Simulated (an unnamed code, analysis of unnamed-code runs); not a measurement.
# Migration in Be2C (Fm-3m): V_Be hop (3.1 Å), charge −2

Wanted: path and barrier of a jump of Be in Be2C (Fm-3m) at charge −2. The case: V_Be hop (3.1 Å), in a cell of 48 host atoms with 1 Be taken out.

Calculated with the unnamed code; plane-wave PAW DFT, PBE; nudged elastic band between two relaxed defect structures at fixed charge in a uniform background.

### Step 1. The starting structure

The cell holds 47 atoms: 31 Be and 16 C. Its edges and angles: a = 7.497 Å, b = 7.497 Å, c = 7.497 Å, α = 109.5°, β = 109.5°, γ = 109.5°. It derives from Be2C (space group Fm-3m). Nearest the centre at fractional (0.125, 0.375, 0.250): C38 at 1.08 Å, Be2 at 1.53 Å, Be21 at 1.53 Å, Be18 at 1.53 Å, C45 at 2.42 Å, C37 at 2.42 Å, C34 at 2.42 Å, C32 at 2.42 Å. The cell carries charge −2.

The cell's shortest repeat is 7.5 Å.

### Step 2. Relaxation of the start point, charge −2

A barrier is counted from a minimum, so both ends are relaxed first. Small random displacements break the symmetry of the ideal sites, so that the defect can distort if it gains by it. The charge of −2 is set by the electron count, and a uniform background keeps the cell neutral.

File qm2.start/input.yaml:

```yaml
crystal:
  lattice:
    - [-4.32839412, 4.32839412, 4.32839412]
    - [4.32839412, -4.32839412, 4.32839412]
    - [4.32839412, 4.32839412, -4.32839412]
  atoms:
    - { symbol: Be, position: [0.0, 0.0, 0.25] }
    - { symbol: Be, position: [0.0, 0.25, 0.0] }
    - { symbol: Be, position: [0.0, 0.5, 0.75] }
    - { symbol: Be, position: [0.0, 0.75, 0.5] }
    - { symbol: Be, position: [0.25, 0.0, 0.0] }
    - { symbol: Be, position: [0.25, 0.25, 0.75] }
    - { symbol: Be, position: [0.25, 0.75, 0.25] }
    - { symbol: Be, position: [0.5, 0.0, 0.75] }
    - { symbol: Be, position: [0.5, 0.25, 0.5] }
    - { symbol: Be, position: [0.5, 0.5, 0.25] }
    - { symbol: Be, position: [0.5, 0.75, 0.0] }
    - { symbol: Be, position: [0.75, 0.0, 0.5] }
    - { symbol: Be, position: [0.75, 0.25, 0.25] }
    - { symbol: Be, position: [0.75, 0.5, 0.0] }
    - { symbol: Be, position: [0.75, 0.75, 0.75] }
    - { symbol: Be, position: [0.0, 0.0, 0.75] }
    - { symbol: Be, position: [0.0, 0.25, 0.5] }
    - { symbol: Be, position: [0.0, 0.5, 0.25] }
    - { symbol: Be, position: [0.0, 0.75, 0.0] }
    - { symbol: Be, position: [0.25, 0.0, 0.5] }
    - { symbol: Be, position: [0.25, 0.25, 0.25] }
    - { symbol: Be, position: [0.25, 0.5, 0.0] }
    - { symbol: Be, position: [0.25, 0.75, 0.75] }
    - { symbol: Be, position: [0.5, 0.0, 0.25] }
    - { symbol: Be, position: [0.5, 0.25, 0.0] }
    - { symbol: Be, position: [0.5, 0.5, 0.75] }
    - { symbol: Be, position: [0.5, 0.75, 0.5] }
    - { symbol: Be, position: [0.75, 0.0, 0.0] }
    - { symbol: Be, position: [0.75, 0.25, 0.75] }
    - { symbol: Be, position: [0.75, 0.5, 0.5] }
    - { symbol: Be, position: [0.75, 0.75, 0.25] }
    - { symbol: C, position: [0.0, 0.0, 0.0] }
    - { symbol: C, position: [0.0, 0.25, 0.75] }
    - { symbol: C, position: [0.0, 0.5, 0.5] }
    - { symbol: C, position: [0.0, 0.75, 0.25] }
    - { symbol: C, position: [0.25, 0.0, 0.75] }
    - { symbol: C, position: [0.25, 0.25, 0.5] }
    - { symbol: C, position: [0.25, 0.5, 0.25] }
    - { symbol: C, position: [0.25, 0.75, 0.0] }
    - { symbol: C, position: [0.5, 0.0, 0.5] }
    - { symbol: C, position: [0.5, 0.25, 0.25] }
    - { symbol: C, position: [0.5, 0.5, 0.0] }
    - { symbol: C, position: [0.5, 0.75, 0.75] }
    - { symbol: C, position: [0.75, 0.0, 0.25] }
    - { symbol: C, position: [0.75, 0.25, 0.0] }
    - { symbol: C, position: [0.75, 0.5, 0.75] }
    - { symbol: C, position: [0.75, 0.75, 0.5] }
total_charge: -2
basis:
  ecutwfc: 420
  xc_grid: 2
hamiltonian:
  xc: pbe
kpoints:
  mp_grid: { grid: [1, 1, 1] }
scf:
  occupations: { method: fixed }
  max_iter: 80
output:
  forces: true
relax:
  f_tol: 0.015
  max_steps: 70
  random_displacement: { amplitude: 0.03, seed: 2431 }
```

Command:

```bash
> dft run input.yaml --threads 4 --pin off --max-ram 7536MiB --backend cpu --events-out ev --progress --plain --runs-dir out
```

Numbers of over 12 decimals in the logs are rounded to 6 here.

What it wrote:

```text
[... repeated set-up lines and file paths are left out, and long positions are rounded to six places ...]
The last accepted step is kept in <dir> (removed where the run ends without a failure and the disk answers)
Engine: dft, aarch64-unknown-linux-gnu
Pseudopotentials: kind: paw
Pseudopotential: Be, paw, valence charge 2, recommended cutoff 420 eV (normal), Be.paw
Pseudopotential: C, paw, valence charge 4, recommended cutoff 420 eV (normal), C.paw
Functional definition: PBE
  parameter kappa = 0.804
  parameter beta = 0.066725
  exchange = pbe_x(kappa = kappa, mu = beta*pi^2/3)
  correlation = pbe_c(beta = beta)
Crystal: 47 atoms, lattice volume = 324.370 Å³
Basis set: ecut = 420 eV, 6363 PW (Γ), exchange–correlation on 108×108×108 points (8 copies of the dense FFT grid, shifted against one another)
Bands: 111, of which v1, the nominal top of the filled ones, is band 64 counted from 1 (63 counted from 0)
Symmetry: 1 space group operations
k-points: 1
Non-local potential: Be, projectors of the file, l = 0: 2, l = 1: 2, l = 2: 1
Non-local potential: C, projectors of the file, l = 0: 2, l = 1: 2, l = 2: 1
PAW form: soft (Blöchl's): semilocal exchange-correlation on the pseudo side does not see the compensation charge
PAW one-centre angular grid: Be, 110 points (default); XC on 64 Gauss nodes
PAW one-centre angular grid: C, 110 points (default); XC on 64 Gauss nodes
Initial density: superposition of atomic densities (neutral atoms scaled as one to the charged cell's electrons: chi_scale 0, normalization atom), corrected by the library's trained network
Initial wavefunctions: pseudopotential atomic-orbital guess
Functional: x = pbe(κ = 0.804, μ = 0.219515), c = pbe(β = 0.066725)
SCF iter   1: F=—  HF=-6876.214994 eV  |F-HF|=—  |Δ(HF+E_count)|=         —  Δρ=6.51e-3  dr2=3.87e-1  ethr=1.77e-3  ⟨swp⟩=5.0  Hψ=424  notcnv=0  defer=44
preconditioner: auto → Resta (q_TF=auto, 2.337 Å⁻¹)  ε∞=4.0  [insulator: Δε(μ)=0.877 eV  Ē_g=13.472 eV  n_scr=78 (ndim 8)  ℏωp=23.3 eV  f_vac=0.000  ε∞_Penn≈4.0]
SCF iter   2: F=—  HF=-6876.127381 eV  |F-HF|=—  |Δ(HF+E_count)|=   8.76e-2  Δρ=2.92e-3  dr2=3.59e-2  ethr=3.03e-4  ⟨swp⟩=3.0  Hψ=166  notcnv=0  defer=44
SCF iter   3: F=—  HF=-6876.120287 eV  |F-HF|=—  |Δ(HF+E_count)|=   7.09e-3  Δρ=1.21e-3  dr2=5.28e-3  ethr=2.81e-5  ⟨swp⟩=2.0  Hψ=107  notcnv=0  defer=12
automatic band count: iteration 3 solves 78 bands in place of 111: the levels show a gap, and the empty bands left out lie too high to hold charge; the band table lists the bands solved (type scf.n_extra_bands for more)
SCF iter   4: F=—  HF=-6876.119113 eV  |F-HF|=—  |Δ(HF+E_count)|=   1.17e-3  Δρ=2.27e-4  dr2=1.29e-4  ethr=4.12e-6  ⟨swp⟩=2.0  Hψ=131  notcnv=0  defer=12
SCF iter   5: F=—  HF=-6876.119112 eV  |F-HF|=—  |Δ(HF+E_count)|=   1.23e-6  Δρ=5.64e-5  dr2=8.19e-6  ethr=1.01e-7  ⟨swp⟩=2.0  Hψ=128  notcnv=0  defer=12
SCF iter   6: F=-6876.119114 eV  HF=-6876.119114 eV  |F-HF|=1.29e-7  |Δ(HF+E_count)|=   2.21e-6  Δρ=1.48e-5  dr2=5.77e-7  ethr=4.39e-9  ⟨swp⟩=5.0  Hψ=277  notcnv=0
SCF 1 converged in 6 iterations: F = -6876.119114 eV  dr2 = 5.77e-7
  greatest PAW one-centre occupation: 0.616 electrons in one spin orbital (limit 2), on the C atom at site 37 (counted from 0), in its partial waves of l = 0
relax step   1: F+E_penalty+E_count = -6876.11911443 eV  Δ(F+E_penalty+E_count) = +0.000e0 eV  max|allowed force component| = 2.106e0 eV/Å  Δτ_max = 0.0000 Å  (6 SCF iters, dr2 threshold 5.63e-6 eV, accepted)
[... the SCF cycles and remarks between the steps are left out from here to the last step ...]
relax step   2: F+E_penalty+E_count = -6877.55744692 eV  Δ(F+E_penalty+E_count) = -1.438e0 eV  max|allowed force component| = 9.158e-1 eV/Å  Δτ_max = 0.1259 Å  (5 SCF iters, dr2 threshold 1.00e-4 eV, accepted)
relax step   3: F+E_penalty+E_count = -6877.86981019 eV  Δ(F+E_penalty+E_count) = -3.124e-1 eV  max|allowed force component| = 4.008e-2 eV/Å  Δτ_max = 0.0833 Å  (5 SCF iters, dr2 threshold 5.24e-5 eV, accepted)
relax step   4: F+E_penalty+E_count = -6877.86981094 eV  Δ(F+E_penalty+E_count) = -7.454e-7 eV  max|allowed force component| = 3.979e-2 eV/Å  Δτ_max = 0.0000 Å  (3 SCF iters, accepted)
SCF iter   1: F=—  HF=-6877.871409 eV  |F-HF|=—  |Δ(HF+E_count)|=         —  Δρ=5.30e-4  dr2=1.36e-3  ethr=1.08e-5  ⟨swp⟩=3.0  Hψ=164  notcnv=0  defer=11
automatic band count: iteration 1 solves 78 bands in place of 111: the levels show a gap, and the empty bands left out lie too high to hold charge; the band table lists the bands solved (type scf.n_extra_bands for more)
SCF iter   2: F=—  HF=-6877.871025 eV  |F-HF|=—  |Δ(HF+E_count)|=   3.85e-4  Δρ=2.60e-4  dr2=3.41e-4  ethr=1.06e-6  ⟨swp⟩=2.0  Hψ=135  notcnv=0  defer=11
SCF iter   3: F=—  HF=-6877.870894 eV  |F-HF|=—  |Δ(HF+E_count)|=   1.31e-4  Δρ=2.93e-5  dr2=2.20e-6  ethr=2.67e-7  ⟨swp⟩=2.0  Hψ=122  notcnv=0  defer=8
SCF iter   4: F=—  HF=-6877.870875 eV  |F-HF|=—  |Δ(HF+E_count)|=   1.93e-5  Δρ=8.13e-6  dr2=2.31e-7  ethr=7.81e-11  ⟨swp⟩=5.0  Hψ=319  notcnv=0
SCF iter   5: F=-6877.870875 eV  HF=-6877.870875 eV  |F-HF|=2.54e-10  |Δ(HF+E_count)|=   5.02e-8  Δρ=1.40e-6  dr2=5.23e-9  ethr=7.81e-11  ⟨swp⟩=4.0  Hψ=265  notcnv=0
SCF 5 converged in 5 iterations: F = -6877.870875 eV  dr2 = 5.23e-9
relax step   5: F+E_penalty+E_count = -6877.87087463 eV  Δ(F+E_penalty+E_count) = -1.064e-3 eV  max|allowed force component| = 7.973e-3 eV/Å  Δτ_max = 0.0048 Å  (5 SCF iters, accepted)
SCF converged after 5 iterations
Free energy (F): -6877.870875 eV
Harris-Foulkes:  -6877.870875 eV  (|F-HF|=2.54e-10)
Internal energy: -6877.870875 eV  (E = F + TS)
E sigma→0 (E₀):  -6877.870875 eV
Fermi energy:    9.474947 eV
--- Per-component energies (eV) ---
  E_band       = 394.405807
  E_kinetic    = 2187.648822
  E_local      = -1469.243387  (includes V_loc(G=0)·N_el)
  E_nonlocal   = 561.465147
  E_hartree    = 463.238550
  E_xc         = -1427.671635
  E_vxc        = -1658.404041  (∫ρ·V_xc dr)
  E_paw        = -3437.107509  (= ΣΔE_a)
  E_vpaw       = -153.538476  (= ΣTr[D̂ρ^β])
  E_aug_tail   = 0.000120  (compensation charges beyond the density's cutoff)
  E_ewald      = -3756.200983
  E_smearing   = -0.000000  (= −TS)
  E_closure    = -0.000000  (closes the sum)
  E_deformation_potential = -38.399787  (in the stress; not in F)
  Σ components = -6877.870875   (vs F -6877.870875, Δ=0.00e0)
--- Forces (eV/Å), atoms counted from 1 ---
  atom   1  Be     0.00072702     0.00076577     0.00168164
  atom   2  Be    -0.00058836     0.00060260     0.00110126
  [... 14 atoms left out ...]
  atom  17  Be    -0.00024765    -0.00189583     0.00046606
  atom  18  Be     0.00179334     0.00001074    -0.00104570
  [... 2 atoms left out ...]
  atom  21  Be     0.00052771     0.00098825     0.00007441
  atom  22  Be    -0.00084852    -0.00186719    -0.00011956
  [... 9 atoms left out ...]
  atom  32  C     -0.00003011     0.00309997     0.00431195
  [... 1 atom left out ...]
  atom  34  C      0.00103097    -0.00321832    -0.00197687
  [... 2 atoms left out ...]
  atom  37  C     -0.00397139     0.00222332    -0.00728795
  atom  38  C     -0.00158011    -0.00797316     0.00355456
  [... 6 atoms left out ...]
  atom  45  C      0.00328351    -0.00061517     0.00374206
  [... 2 atoms left out ...]
  max |Σ_I F_I| component: 2.42e-5 eV/Å
--- Relaxed structure (5 steps of the walk, 5 accepted, 0 SCFs on fresh bases) ---
  F+E_penalty+E_count = -6877.87087463 eV   max|allowed force component| = 7.973e-3 eV/Å
  atoms:
    - { symbol: Be, position: [0.005992, 0.002631, 0.255837] }
    - { symbol: Be, position: [0.005985, 0.255665, 0.002807] }
    [... 14 atoms left out ...]
    - { symbol: Be, position: [0.018473, 0.268129, 0.500468] }
    - { symbol: Be, position: [0.018462, 0.500255, 0.268277] }
    [... 2 atoms left out ...]
    - { symbol: Be, position: [0.250581, 0.268076, 0.268243] }
    - { symbol: Be, position: [0.250633, 0.500272, -0.002946] }
    [... 9 atoms left out ...]
    - { symbol: C, position: [0.001662, 0.002725, 0.002898] }
    [... 1 atom left out ...]
    - { symbol: C, position: [-0.013927, 0.500263, 0.500432] }
    [... 2 atoms left out ...]
    - { symbol: C, position: [0.250618, 0.235762, 0.500432] }
    - { symbol: C, position: [0.250627, 0.500245, 0.235938] }
    [... 6 atoms left out ...]
    - { symbol: C, position: [0.753077, 0.251328, 0.002904] }
    [... 2 atoms left out ...]
```

It took 4.3 s on 4 threads of Arm Neoverse V1, shared host; peak memory 0.43 GiB.

Relaxation path:

```
step  energy less that of the first step (eV)  largest force component (eV/Å)
   1                                   0.0000                          2.1062
   2                                  -1.4383                          0.9158
   3                                  -1.7507                          0.0401
   4                                  -1.7507                          0.0398
   5                                  -1.7518                          0.0080
```

The atoms that moved most (Å, from the sites as typed, ahead of the random displacement, the mean shift of all atoms taken out):

```csv
atom,dx,dy,dz,length
Be18,0.000,0.155,0.000,0.155
Be17,0.000,0.000,0.155,0.155
Be23,-0.154,0.000,0.000,0.154
Be27,0.000,0.000,-0.154,0.154
Be21,0.154,0.000,0.000,0.154
Be26,0.000,-0.154,0.000,0.154
C34,0.063,-0.063,-0.063,0.109
C37,-0.063,0.063,-0.063,0.109
```

Neighbours of Be2 at the end:

| atom | distance (Å) |
| --- | --- |
| C38 | 1.807 |
| C33 | 1.880 |
| C45 | 1.886 |
| C32 | 1.886 |
| Be22 | 2.143 |
| Be18 | 2.159 |
| Be21 | 2.159 |
| Be16 | 2.175 |
| Be29 | 2.175 |
| Be28 | 2.186 |

Numbers from this step:

| Property | Result |
| --- | --- |
| free energy | -6877.8709 eV |
| largest move from the ideal geometry of this structure, a common shift of the far atoms taken out | 0.1679 Å |

The relaxation gained 1.752 eV and ended with a largest force component of 0.0080 eV/Å.

### Step 3. Relaxation of the end point, charge −2

The end point is relaxed in the same cell and settings, so that the two energies compare.

File qm2.end/input.yaml:

```yaml
crystal:
  lattice:
    - [-4.32839412, 4.32839412, 4.32839412]
    - [4.32839412, -4.32839412, 4.32839412]
    - [4.32839412, 4.32839412, -4.32839412]
  atoms:
    - { symbol: Be, position: [0.0, 0.0, 0.25] }
    - { symbol: Be, position: [0.25, 0.5, 0.5] }
[... 7 atom lines left out ...]
    - { symbol: Be, position: [0.5, 0.5, 0.25] }
[... 7 atom lines left out ...]
    - { symbol: Be, position: [0.0, 0.5, 0.25] }
[... 2 atom lines left out ...]
    - { symbol: Be, position: [0.25, 0.25, 0.25] }
    - { symbol: Be, position: [0.25, 0.5, 0.0] }
[... 4 atom lines left out ...]
    - { symbol: Be, position: [0.5, 0.75, 0.5] }
    - { symbol: Be, position: [0.75, 0.0, 0.0] }
[... 3 atom lines left out ...]
    - { symbol: C, position: [0.0, 0.0, 0.0] }
[... 1 atom line left out ...]
    - { symbol: C, position: [0.0, 0.5, 0.5] }
[... 2 atom lines left out ...]
    - { symbol: C, position: [0.25, 0.25, 0.5] }
    - { symbol: C, position: [0.25, 0.5, 0.25] }
[... 6 atom lines left out ...]
    - { symbol: C, position: [0.75, 0.25, 0.0] }
[... 1 atom line left out ...]
    - { symbol: C, position: [0.75, 0.75, 0.5] }
total_charge: -2
basis:
  ecutwfc: 420
  xc_grid: 2
hamiltonian:
  xc: pbe
kpoints:
  mp_grid: { grid: [1, 1, 1] }
scf:
  occupations: { method: fixed }
  max_iter: 80
output:
  forces: true
relax:
  f_tol: 0.015
  max_steps: 70
  random_displacement: { amplitude: 0.03, seed: 2431 }
```

What it wrote:

```text
[...]
Crystal: 47 atoms, lattice volume = 324.370 Å³
Basis set: ecut = 420 eV, 6363 PW (Γ), exchange–correlation on 108×108×108 points (8 copies of the dense FFT grid, shifted against one another)
Bands: 111, of which v1, the nominal top of the filled ones, is band 64 counted from 1 (63 counted from 0)
Symmetry: 1 space group operations
k-points: 1
[...]
SCF iter   1: F=—  HF=-6876.204173 eV  |F-HF|=—  |Δ(HF+E_count)|=         —  Δρ=6.59e-3  dr2=3.88e-1  ethr=1.77e-3  ⟨swp⟩=5.0  Hψ=446  notcnv=0  defer=44
[...]
SCF iter   6: F=-6876.104480 eV  HF=-6876.104480 eV  |F-HF|=2.07e-8  |Δ(HF+E_count)|=   3.28e-6  Δρ=1.47e-5  dr2=6.55e-7  ethr=4.39e-9  ⟨swp⟩=5.0  Hψ=275  notcnv=0
SCF 1 converged in 6 iterations: F = -6876.104480 eV  dr2 = 6.55e-7
[...]
atom  45  C      0.00312268    -0.00200598    -0.00320748
  [... 2 atoms left out ...]
  max |Σ_I F_I| component: 2.43e-5 eV/Å
--- Relaxed structure (4 steps of the walk, 4 accepted, 0 SCFs on fresh bases) ---
  F+E_penalty+E_count = -6877.87088782 eV   max|allowed force component| = 3.763e-3 eV/Å
  atoms:
    - { symbol: Be, position: [0.000585, -0.002792, 0.245007] }
    - { symbol: Be, position: [0.253634, 0.503298, 0.498067] }
    [... 14 atoms left out ...]
    - { symbol: Be, position: [0.000602, 0.250264, 0.496994] }
    - { symbol: Be, position: [0.000593, 0.482374, 0.232573] }
    [... 2 atoms left out ...]
    - { symbol: Be, position: [0.232730, 0.250261, 0.232587] }
    - { symbol: Be, position: [0.232768, 0.482436, 0.000423] }
    [... 9 atoms left out ...]
    - { symbol: C, position: [0.000592, -0.014303, 0.000415] }
    [... 1 atom left out ...]
    - { symbol: C, position: [0.000595, 0.498857, 0.497911] }
    [... 2 atoms left out ...]
    - { symbol: C, position: [0.249189, 0.250256, 0.497887] }
    - { symbol: C, position: [0.265123, 0.514786, 0.264959] }
    [... 6 atoms left out ...]
    - { symbol: C, position: [0.736067, 0.250258, 0.000415] }
    [... 2 atoms left out ...]
[key lines of the parts left out:]
SCF converged after 5 iterations
Free energy (F): -6877.870888 eV
Fermi energy:    9.474939 eV
```

Elapsed: 4.2 s, on 4 threads; peak memory 0.42 GiB.

Step by step:

```
step  energy less that of the first step (eV)  largest force component (eV/Å)
   1                                   0.0000                          2.0047
   2                                  -1.4474                          0.7791
   3                                  -1.7652                          0.0504
   4                                  -1.7664                          0.0038
```

The atoms that moved most (Å, from the sites as typed, ahead of the random displacement, the mean shift of all atoms taken out):

| atom | dx | dy | dz | length |
| --- | --- | --- | --- | --- |
| Be16 | 0.155 | 0.000 | 0.000 | 0.155 |
| Be18 | -0.155 | 0.000 | 0.000 | 0.155 |
| Be28 | 0.000 | 0.000 | 0.155 | 0.155 |
| Be21 | 0.000 | -0.155 | 0.000 | 0.155 |
| Be29 | 0.000 | 0.154 | 0.000 | 0.154 |
| Be22 | 0.000 | 0.000 | -0.154 | 0.154 |
| C32 | -0.063 | 0.063 | -0.063 | 0.109 |
| C33 | -0.063 | -0.063 | 0.063 | 0.109 |

Neighbours of Be2 at the end:

| atom | distance (Å) |
| --- | --- |
| C38 | 1.807 |
| C43 | 1.881 |
| C37 | 1.886 |
| C34 | 1.886 |
| Be27 | 2.143 |
| Be18 | 2.159 |
| Be21 | 2.159 |
| Be26 | 2.175 |
| Be23 | 2.175 |
| Be17 | 2.186 |

Numbers from this step:

* free energy: -6877.8709 eV
* largest move from the ideal geometry of this structure, a common shift of the far atoms taken out: 0.1712 Å

The relaxation gained 1.766 eV and ended with a largest force component of 0.0038 eV/Å. The end lies within 1 meV of the start.

(Part 1 of 3 ends here.)

[Logs are printed without paths, hosts, clocks, repeated set-up lines and the standing remarks that a program may print on its own settings, such as how far it seeks lower states.]

[Hosts, paths, dates, database ids (printed as entryN), source tags and the programs' standing remarks are cut or masked in the printed files.]
